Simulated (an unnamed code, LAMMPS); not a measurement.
# Settings and their price: glassy CaAl2Si2O8 (130 atoms)

Density of this cell: 2.71 g/cm³. The cell holds 130 atoms: 20 Al, 10 Ca, 80 O and 20 Si. Its edges and angles: a = 11.949 Å, b = 11.949 Å, c = 11.949 Å, α = 90.0°, β = 90.0°, γ = 90.0°. 130 atoms (20 Al, 10 Ca, 80 O, 20 Si) placed at random at 2.71 g/cm³, melted at 4500 K for 20 ps at fixed volume with the Morse and Coulomb pair potential with partial charges (Pedone, Malavasi, Menziani, Cormack and Segre, J. Phys. Chem. B 110, 11780 (2006)). Quenched from 4500 K to 300 K at 10 K/ps and fixed volume, held 5 ps.

Geometry: as built.

Reference run: Kohn-Sham DFT, PBE, PAW (set soft_2), plane waves (unnamed code), cutoff 420 eV, Γ point, fixed occupations.

* r.m.s. force component: 1.201 eV/Å
* pressure: 4.016 GPa
* gap (highest filled to lowest empty level): 3.312 eV
* SCF cycles: 9
* time: 4 s on 1 × NVIDIA H100 80GB HBM3 with 5 threads of AMD EPYC 7R13 (Zen 3), shared host

Q: Estimate how much each variant changes the results, and its time and memory.
- functional HSE06
- functional r2SCAN (500 eV)
- functional LDA
- functional PBE0
- functional PBEsol
- functional B3LYP

Each row is set against the plane-wave reference (Kohn-Sham DFT, PBE, PAW (set soft_2), plane waves; r.m.s. force component 1.20 eV/Å). Times are for 1 × NVIDIA H100 80GB HBM3 with 5 threads of AMD EPYC 7R13 (Zen 3), shared host. The reference's time includes grids, which some other runs skip.

```tsv
run	Δ force, r.m.s. (meV/Å)	share of r.m.s. force (%)	Δ pressure (GPa)	Δ gap (eV)	cycles	time	host memory (GiB)	planned on the GPU (GiB)
reference	-	-	-	-	9	4 s	1.2	5
functional HSE06	158	13.1	-4.48	1.61	15	53 s	5.4	5.8
functional r2SCAN (500 eV)	127	10.6	-4.53	0.536	9	3.6 s	1.5	5.9
functional LDA	143	11.9	-7.35	-0.180	10	2.2 s	1.2	5
functional PBE0	160	13.4	-4.58	2.37	17	53 s	5.4	5.8
functional PBEsol	45.4	3.78	-3.04	-0.0823	10	3.8 s	1.2	5
functional B3LYP	153	12.7	-2.76	1.94	17	54 s	5.4	5.8
```

Among the changes of functional, dispersion, potentials or spin set against this reference, functional PBE0 moves the forces most, by 160 meV/Å r.m.s. (13 %). The gap changes by +1.61 eV with HSE06. 

[Logs are printed without paths, hosts, clocks, repeated set-up lines and the standing remarks that a program may print on its own settings, such as how far it seeks lower states.]

[Hosts, paths, dates, database ids (printed as entryN), source tags and the programs' standing remarks are cut or masked in the printed files.]
